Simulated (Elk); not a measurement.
**Bands of GdIn3 in the lowest magnetic state tried**

Wanted: the exchange-split electronic structure of GdIn3.

Method: PBE with U = 6.00 eV on Gd f; all-electron APW+lo, Dirac cores, scalar-relativistic bands, in Elk 11.2.3 (patched build).

### Step 1. The starting structure

The structure is cubic, space group Pm-3m (No. 221). Conventional cell: a = 4.639 Å, b = 4.639 Å, c = 4.639 Å, α = 90.00°, β = 90.00°, γ = 90.00°. Nearest to Gd lie 12 In at 3.28 Å. Nearest to In lie 8 In at 3.28 Å and 4 Gd at 3.28 Å. Nearest to In lie 4 Gd at 3.28 Å and 8 In at 3.28 Å. Farther neighbours are not listed.

The cell comes from a database of computed structures and need not be the stable phase.

### Step 2. The magnetic state

Bands and densities of states are read from a converged potential, so the magnetic state comes first.

This is the lowest of the starts that converged (antiferro q=(0,1/2,1/2) +-). Its cell is doubled, so bands are folded, the special points are those of the doubled cell and densities of states count per doubled cell.

The last three numbers of an atom's line are a seed field in its sphere. It points against the wanted moment and shrinks by the factor reducebf each loop.

elk.in

```
tasks
  0

xctype
  20

rgkmax
  7.0

nempty
  8

swidth
  0.001837

reducebf
  0.6

epsengy
  1e-05

maxscl
  100

lmaxi
  3

lmaxo
  10

lmaxapw
  10

spinpol
  .true.

sppath
  './'

avec
  8.76708250925 0.00000000000 0.00000000000
  0.00000000000 17.53416501849 0.00000000000
  0.00000000000 8.76708250925 8.76708250925

atoms
  2
  'Gd.in'
  2
  0.0000000000 0.0000000000 0.0000000000   0.000000 0.000000 -0.500000
  0.0000000000 0.5000000000 0.0000000000   0.000000 0.000000 0.500000
  'In.in'
  6
  0.5000000000 0.7500000000 0.5000000000   0.000000 0.000000 0.000000
  0.5000000000 0.2500000000 0.5000000000   0.000000 0.000000 0.000000
  0.0000000000 0.0000000000 0.5000000000   0.000000 0.000000 0.000000
  0.0000000000 0.5000000000 0.5000000000   0.000000 0.000000 0.000000
  0.5000000000 0.2500000000 0.0000000000   0.000000 0.000000 0.000000
  0.5000000000 0.7500000000 0.0000000000   0.000000 0.000000 0.000000

ngridk
  8 4 8

dft+u
  1 1
  1 3 0.220496 0.000000
```

The run is started by

```
> OMP_NUM_THREADS=16 elk
```

Numbers of over 12 decimals in the logs are rounded to 6 here.

Log:

```text
Warning(init1): few empty states an atom for a second variation :    8.000000000
 they are its basis, with spin, DFT+U, afieldc (12 by default), in Hartree-Fock and RDMFT; 30 and more for pressures
Warning(linengy): could not find 2 linearisation energies in s.c. loop 11
Warning(linengy): could not find 1 linearisation energies in s.c. loop 12
Warning(linengy): could not find 1 linearisation energies in s.c. loop 17
Warning(linengy): could not find 1 linearisation energies in s.c. loop 19
Warning(linengy): could not find 1 linearisation energies in s.c. loop 20
Warning(linengy): could not find 1 linearisation energies in s.c. loop 21
Warning(linengy): could not find 1 linearisation energies in s.c. loop 22
Warning(gndstate): core states of species 2 leak from the muffin-tin :   0.1286295572E-03

--- INFO.OUT ---
┌─────────────────────────┐
│ Elk code version 11.2.3 │
└─────────────────────────┘

All units are atomic (Hartree, Bohr, etc.)

┌─────────────────────────────────────────────────┐
│ Ground-state run starting from atomic densities │
└─────────────────────────────────────────────────┘

Lattice vectors :
   8.767082509       0.000000000       0.000000000
   0.000000000       17.53416502       0.000000000
   0.000000000       8.767082509       8.767082509

Species : 1 (Gd)
 parameters loaded from : Gd.in
 name : gadolinium
 nuclear charge    :   -64.00000000
 electronic charge :    64.00000000
 atomic mass :    286649.2145
 muffin-tin radius :    2.800000000
 number of radial points in muffin-tin :   1393
 inner part over the whole radius :   0.9992705866E-02
 number on inner part of muffin-tin    :    998
 approximate nuclear radius :   0.9600684756E-04
 number of mesh points to nuclear radius :    511
 atomic positions (lattice), magnetic fields (Cartesian) :
  1 :   0.00000000  0.00000000  0.00000000    0.00000000  0.00000000 -0.50000000
  2 :   0.00000000  0.50000000  0.00000000    0.00000000  0.00000000  0.50000000

Species : 2 (In)
 parameters loaded from : In.in
 name : indium
 nuclear charge    :   -49.00000000
 electronic charge :    49.00000000
 atomic mass :    209300.4102
 muffin-tin radius :    2.600000000
 number of radial points in muffin-tin :   1193
 inner part over the whole radius :   0.9943151076E-02
 number on inner part of muffin-tin    :    850
 approximate nuclear radius :   0.8768807633E-04
 number of mesh points to nuclear radius :    427
 atomic positions (lattice), magnetic fields (Cartesian) :
  1 :   0.50000000 -0.25000000  0.50000000    0.00000000  0.00000000  0.00000000
  2 :   0.50000000  0.25000000  0.50000000    0.00000000  0.00000000  0.00000000
  3 :   0.00000000  0.00000000  0.50000000    0.00000000  0.00000000  0.00000000
  4 :   0.00000000  0.50000000  0.50000000    0.00000000  0.00000000  0.00000000
  5 :   0.50000000  0.25000000  0.00000000    0.00000000  0.00000000  0.00000000
  6 :   0.50000000 -0.25000000  0.00000000    0.00000000  0.00000000  0.00000000

Total number of atoms per unit cell :    8
Total muffin-tin volume :    625.6377050
 ratio of muffin-tin to unit cell volume :   0.4642240510

Spin treatment :
 spin-polarised
 global magnetic field (Cartesian) :    0.000000000       0.000000000       0.000000000
 collinear magnetisation in z-direction

Number of Bravais lattice symmetries :   16
Number of crystal symmetries         :   32
Crystal has inversion symmetry
Real symmetric eigensolver will be used

k-point grid :      8     4     8
k-point offset :    0.000000000       0.000000000       0.000000000
k-point set is reduced with full crystal symmetry group
Total number of k-points :       45

Muffin-tin radius times maximum |G+k| :    7.000000000
 using average radius
Maximum |G+k| for APW functions       :    2.641509434
Maximum (1/2)|G+k|²                   :    3.488786045
Maximum |G| for potential and density :    12.00000000
Constant for pseudocharge density :    8
 order of it for each species :   15  15
 order of it for pair densities of each species (exact exchange by exxq0 0: 19) :   11   9
Radial integration step length :    1

G-vector grid sizes :     35    70    48
Number of G-vectors :    39237

Maximum angular momentum used for
 APW functions            :   10
 outer part of muffin-tin :   10
 inner part of muffin-tin :    3

Number of empty states         :     64
Total number of valence states :    280
Total number of core states    :    272

Third-order local-orbitals added for an l without core states : T
Total number of local-orbitals :    170

Exchange-correlation functional :     20     0     0
 Perdew-Burke-Ernzerhof, Phys. Rev. Lett. 77, 3865 (1996)
 gradient requirement :    1
 generalised gradient approximation (GGA)

DFT+U calculation
 fully localised limit (FLL)
 see Phys. Rev. B 52, R5467 (1995)
 species : 1 (Gd), l = 3, U =   0.22049600, J =   0.00000000

Smearing type :    3
 Fermi-Dirac
Smearing width :   0.1837000000E-02
Effective electronic temperature (K) :    580.0787206

Mixing type :    3
 Broyden mixing, J. Phys. A: Math. Gen. 17, L317 (1984)

Kohn-Sham potential initialised from atomic data

┌──────────────────────────────┐
│ Self-consistent loop started │
└──────────────────────────────┘

┌─────────────────┐
│ Loop number : 1 │
└─────────────────┘

Energies :
 Fermi                       :     0.118567
 sum of occupied eigenvalues :     -35172.974542432
 electron kinetic            :      61721.317375082
 core electron kinetic       :      60001.723300917
 Coulomb                     :     -118119.51473034
 Coulomb potential           :     -94844.428507852
 nuclear-nuclear             :     -5864.1120911236
 electron-nuclear            :     -129801.77141625
 Hartree                     :      17546.368777041
 Madelung                    :     -70697.300476410
 xc potential                :     -2048.9233037794
 xc effective B-field        :    -0.873507
 external B-field            :      0.000000
 exchange                    :     -1440.4870686999
 correlation                 :     -23.222291672288
 DFT+U                       :      1.581620
 electron entropic           :    -0.10343351413459E-01
 total energy                :     -57860.335439281
 (external B-field energy excluded from total)

Density of states at Fermi energy :    946.6859453
 (states/Hartree/unit cell)

Estimated indirect band gap :   0.2140197207E-03
 from k-point 12 to k-point 10
Estimated direct band gap   :   0.6200453356E-03
 at k-point 6

Charges :
 core                        :    272.0000000
 valence                     :    150.0000000
 interstitial                :    12.79653462
 muffin-tins (core leakage)
  species : 1 (Gd)
   atom 1                    :    63.17846983     (  0.9848363817E-05)
   atom 2                    :    63.17846983     (  0.9848363817E-05)
  species : 2 (In)
   atom 1                    :    47.14218475     (  0.1341605568E-03)
   atom 2                    :    47.14218475     (  0.1341605568E-03)
   atom 3                    :    47.13889336     (  0.1341605568E-03)
   atom 4                    :    47.13889336     (  0.1341605568E-03)
   atom 5                    :    47.14218475     (  0.1341605568E-03)
   atom 6                    :    47.14218475     (  0.1341605568E-03)
 total in muffin-tins        :    409.2034654
 total calculated charge     :    421.9991717
 total charge                :    422.0000000
 error                       :   0.8283063909E-03

Moments :
 interstitial                :  -0.7957076068E-16
 muffin-tins
  species : 1 (Gd)
   atom 1                    :    5.773545785
   atom 2                    :   -5.773545785
  species : 2 (In)
   atom 1                    :  -0.1327502666E-24
   atom 2                    :  -0.1327502666E-24
   atom 3                    :   0.1212648353E-19
   atom 4                    :   0.1212648353E-19
   atom 5                    :  -0.1327502666E-24
   atom 6                    :  -0.1327502666E-24
 total in muffin-tins        :  -0.1776332587E-14
 total moment                :  -0.1855903348E-14

[... earlier loops left out ...]

┌──────────────────┐
│ Loop number : 55 │
└──────────────────┘

Energies :
 Fermi                       :     0.254252
 sum of occupied eigenvalues :     -35141.702043025
 electron kinetic            :      61686.045674332
 core electron kinetic       :      60002.414593539
 Coulomb                     :     -118087.18312722
 Coulomb potential           :     -94920.053474709
 nuclear-nuclear             :     -5864.1120911236
 electron-nuclear            :     -129660.76825579
 Hartree                     :      17437.697219697
 Madelung                    :     -70627.156389863
 xc potential                :     -1906.3099643015
 xc effective B-field        :     -1.384278
 external B-field            :      0.000000
 exchange                    :     -1437.9325281220
 correlation                 :     -23.164397873182
 DFT+U                       :      1.527635
 electron entropic           :    -0.77444821725151E-03
 total energy                :     -57860.707518665
 (external B-field energy excluded from total)

Density of states at Fermi energy :    67.72156865
 (states/Hartree/unit cell)

Estimated indirect band gap :   0.2723392689E-03
 from k-point 29 to k-point 9
Estimated direct band gap   :   0.7434520775E-02
 at k-point 38

Charges :
 core                        :    272.0000000
 valence                     :    150.0000000
 interstitial                :    13.67576528
 muffin-tins (core leakage)
  species : 1 (Gd)
   atom 1                    :    62.02812456     (  0.9607081672E-05)
   atom 2                    :    62.02812456     (  0.9607081672E-05)
  species : 2 (In)
   atom 1                    :    47.37818386     (  0.1286295572E-03)
   atom 2                    :    47.37818386     (  0.1286295572E-03)
   atom 3                    :    47.37762509     (  0.1286224229E-03)
   atom 4                    :    47.37762509     (  0.1286224229E-03)
   atom 5                    :    47.37818386     (  0.1286295572E-03)
   atom 6                    :    47.37818386     (  0.1286295572E-03)
 total in muffin-tins        :    408.3242347
 total calculated charge     :    421.9992054
 total charge                :    422.0000000
 error                       :   0.7946187756E-03

Moments :
 interstitial                :  -0.9534604319E-16
 muffin-tins
  species : 1 (Gd)
   atom 1                    :    7.209338107
   atom 2                    :   -7.209338107
  species : 2 (In)
   atom 1                    :  -0.2241493788E-24
   atom 2                    :  -0.2241493788E-24
   atom 3                    :   0.1294722937E-19
   atom 4                    :   0.1294722937E-19
   atom 5                    :  -0.2241493788E-24
   atom 6                    :  -0.2241493788E-24
 total in muffin-tins        :  -0.1776330946E-14
 total moment                :  -0.1871676989E-14

┌──────────────────────────────┐
│ Self-consistent loop stopped │
└──────────────────────────────┘

Warning : core states of species 2 leak from the muffin-tin :   0.1286295572E-03

Wrote STATE.OUT
```

Elapsed: 58 min, on 16 threads of Arm Neoverse V2, shared host; peak memory 6.1 GiB; 12 h of CPU time.

Spin moment in the muffin-tin sphere by atom:

| atom | spin moment in the muffin-tin sphere (μB) |
| --- | --- |
| Gd1 | 7.21 |
| Gd2 | -7.21 |
| In3 | 0.00 |
| In4 | 0.00 |
| In5 | 0.00 |
| In6 | 0.00 |
| In7 | 0.00 |
| In8 | 0.00 |

Numbers from this step:

* density of states at the Fermi level: 2.489 states/eV/cell
* moment between the spheres: 0 μB
* magnetization: 0 μB
* final state: antiferromagnetic

### Step 3. Bands and density of states

The potential is kept. Point names follow a standard table for this cell's lattice and can differ from other conventions. The density of states is interpolated from the levels on the mesh (so its value at the Fermi level can differ from the smeared one of the ground-state run), and the bands are solved anew along a path of special points.

Changes to elk.in since step 2:

```diff
@@ -1,3 +1,7 @@
 tasks
-  0
+  10
+  20
+  15
+  33
+  73
 
@@ -48,4 +52,4 @@
   2
-  0.0000000000 0.0000000000 0.0000000000   0.000000 0.000000 -0.500000
-  0.0000000000 0.5000000000 0.0000000000   0.000000 0.000000 0.500000
+  0.0000000000 0.0000000000 0.0000000000   0.000000 0.000000 -0.000500
+  0.0000000000 0.5000000000 0.0000000000   0.000000 0.000000 0.000500
   'In.in'
@@ -65 +69,22 @@
   1 3 0.220496 0.000000
+
+wplot
+  300 60 1
+  -0.35000 0.25000
+
+plot1d
+  7 84
+  0.00000000 0.00000000 0.00000000
+  0.00000000 -0.50000000 0.00000000
+  0.00000000 -1.00000000 -0.50000000
+  0.00000000 0.00000000 0.00000000
+  -0.50000000 0.00000000 0.00000000
+  -0.50000000 -0.50000000 0.00000000
+  -0.50000000 -1.00000000 -0.50000000
+
+plot3d
+  0 0 0
+  1 0 0
+  0 1 0
+  0 0 1
+  24 47 33
```

The run is started by

```
> OMP_NUM_THREADS=16 elk
```

Log:

```text
┌─────────────────────────────────┐
│ Elk code version 11.2.3 started │
└─────────────────────────────────┘

Info(readinput): the functional depends on the density's gradient
 muffin-tin radial points multiplied by    2.00000
 (not where nrmtscf is given)

┌───────────────────┐
│ Current task : 10 │
└───────────────────┘

Info(writedos):
 Total density of states written to TDOS.OUT

 Partial density of states written to PDOS_Sss_Aaaaa.OUT
 for all species and atoms

 Spin-quantisation axis :    0.000000000       0.000000000       1.000000000

 Eigenvalues of a random matrix symmetrised with the site
 symmetries in the Yₗₘ basis written to ELMIREP.OUT for all
 species and atoms. Degenerate eigenvalues correspond to
 irreducible representations of each site symmetry group

 Interstitial density of states written to IDOS.OUT

 Fermi energy is at zero in plots

 DOS units are states/Hartree/unit cell

┌───────────────────┐
│ Current task : 20 │
└───────────────────┘

Info(bandstr):
 Band structure plot written to BAND.OUT

 Fermi energy is at zero in plot

 Vertex location lines written to BANDLINES.OUT

┌───────────────────┐
│ Current task : 15 │
└───────────────────┘

Warning(init1): few empty states an atom for a second variation :    8.000000000
 they are its basis, with spin, DFT+U, afieldc (12 by default), in Hartree-Fock and RDMFT; 30 and more for pressures

Info(writelsj):
 muffin-tin L, S and J expectation values written to LSJ.OUT

┌───────────────────┐
│ Current task : 33 │
└───────────────────┘

Info(rhoplot): 3D density plot written to RHO3D.OUT

┌───────────────────┐
│ Current task : 73 │
└───────────────────┘

Info(vecplot):
 3D magnetisation density written to MAG3D.OUT

┌──────────────────┐
│ Elk code stopped │
└──────────────────┘
```

Run time: 4.5 min. Hardware: 16 threads; peak memory 9 GiB.

The electronic bands at the labelled points (eV, zero at the Fermi level; # counts the bands kept):

| point | up #18 | up #19 | up #20 | up #21 | down #18 | down #19 | down #20 | down #21 |
| --- | --- | --- | --- | --- | --- | --- | --- | --- |
| Γ | -0.42 | -0.42 | 1.21 | 1.77 | -0.42 | -0.42 | 1.21 | 1.77 |
| halfway | -0.24 | -0.21 | 0.61 | 1.05 | -0.24 | -0.21 | 0.61 | 1.05 |
| X | -0.55 | -0.37 | 0.19 | 0.76 | -0.55 | -0.37 | 0.19 | 0.76 |
| halfway | -0.31 | -0.21 | 0.69 | 0.94 | -0.31 | -0.21 | 0.69 | 0.94 |
| M | -1.15 | -0.94 | 1.41 | 1.49 | -1.15 | -0.94 | 1.41 | 1.49 |
| 0.53 of the way | -0.15 | 0.11 | 0.81 | 0.92 | -0.15 | 0.11 | 0.81 | 0.92 |
| Γ | -0.42 | -0.42 | 1.21 | 1.77 | -0.42 | -0.42 | 1.21 | 1.77 |
| 0.47 of the way | -1.29 | -1.29 | -0.12 | 0.93 | -1.29 | -1.29 | -0.12 | 0.93 |
| Z | -1.44 | -1.44 | -1.05 | 1.50 | -1.44 | -1.44 | -1.05 | 1.50 |
| halfway | -1.53 | -1.33 | -0.22 | 0.51 | -1.53 | -1.33 | -0.22 | 0.51 |
| R | -1.75 | -1.56 | 0.09 | 0.35 | -1.75 | -1.56 | 0.09 | 0.35 |
| 0.46 of the way | -0.93 | -0.59 | 0.22 | 0.45 | -0.93 | -0.59 | 0.22 | 0.45 |
| A | -0.40 | -0.12 | 1.27 | 1.27 | -0.40 | -0.12 | 1.27 | 1.27 |

The density of states has structure finer than the step of the table below, so its rows give means over 1 eV, whole bins alone (the curve runs from -9.52 to 6.75 eV). Peaks (eV: height): up = down -8.5: 42.8, 2.7: 24.1; Gd1 f up -8.5: 41.9; Gd1 f down 2.7: 20.6; In3 p up = In3 p down -1.4: 0.184, 0.8: 0.111, 5.2: 0.128, 6.7: 0.151.

Density of states against energy, zero at the Fermi level; means over each step; values in states/eV/cell:

| energy (eV) | up = down | Gd1 f up | Gd1 f down | In3 p up = In3 p down |
| --- | --- | --- | --- | --- |
| -9 | 5.53 | 5.31 | 0 | 4.9e-4 |
| -8 | 2.30 | 1.64 | 0 | 0.00355 |
| -7 | 0.959 | 0.00115 | 1.0e-4 | 0.00921 |
| -6 | 0.941 | 7.1e-4 | 2.7e-4 | 0.0120 |
| -5 | 1.76 | 0.00194 | 9.9e-4 | 0.0193 |
| -4 | 0.997 | 0.00175 | 0.00126 | 0.0151 |
| -3 | 1.15 | 0.00169 | 0.00192 | 0.0360 |
| -2 | 1.94 | 0.00205 | 0.00351 | 0.0844 |
| -1 | 2.51 | 0.00246 | 0.00618 | 0.105 |
| 0 | 1.57 | 0.00391 | 0.0177 | 0.0537 |
| 1 | 2.14 | 0.00708 | 0.0703 | 0.0707 |
| 2 | 4.32 | 0.00764 | 1.25 | 0.0749 |
| 3 | 8.63 | 0.00858 | 5.35 | 0.0574 |
| 4 | 3.21 | 0.00868 | 0.127 | 0.0680 |
| 5 | 2.92 | 0.0106 | 0.0518 | 0.0963 |
| 6 | 2.23 | 0.00970 | 0.0266 | 0.0927 |

### Step 4. What came out

```
state          : antiferromagnetic
largest moment : 7.21 μB
```

**Reading.** Right at the Fermi level (the table gives means over its steps) the density of states is 1.6 states/eV a cell for spin up and 1.6 for spin down. Within the window shown, the centres of the Gd1 f states of the two spins lie 11 eV apart, a rough measure of the splitting of the spins, to which the U adds. The state is the lowest of the starts that converged. These are Kohn–Sham levels without spin–orbit coupling. The f shell is half filled, so the spin-only picture is fair. A linearisation energy was not found in some loops, which can move the energies.

[Logs and program files are shortened in this print: banners, set-up blocks, solver, clock and traceback lines can be left out without a mark of their own.]

[Logs are printed without paths, hosts, clocks, repeated set-up lines and the standing remarks that a program may print on its own settings, such as how far it seeks lower states.]

[Hosts, paths, dates, database ids (printed as entryN), source tags and the programs' standing remarks are cut or masked in the printed files.]

[Where a cell is said to come from a database of computed structures, the database is the Materials Project.]
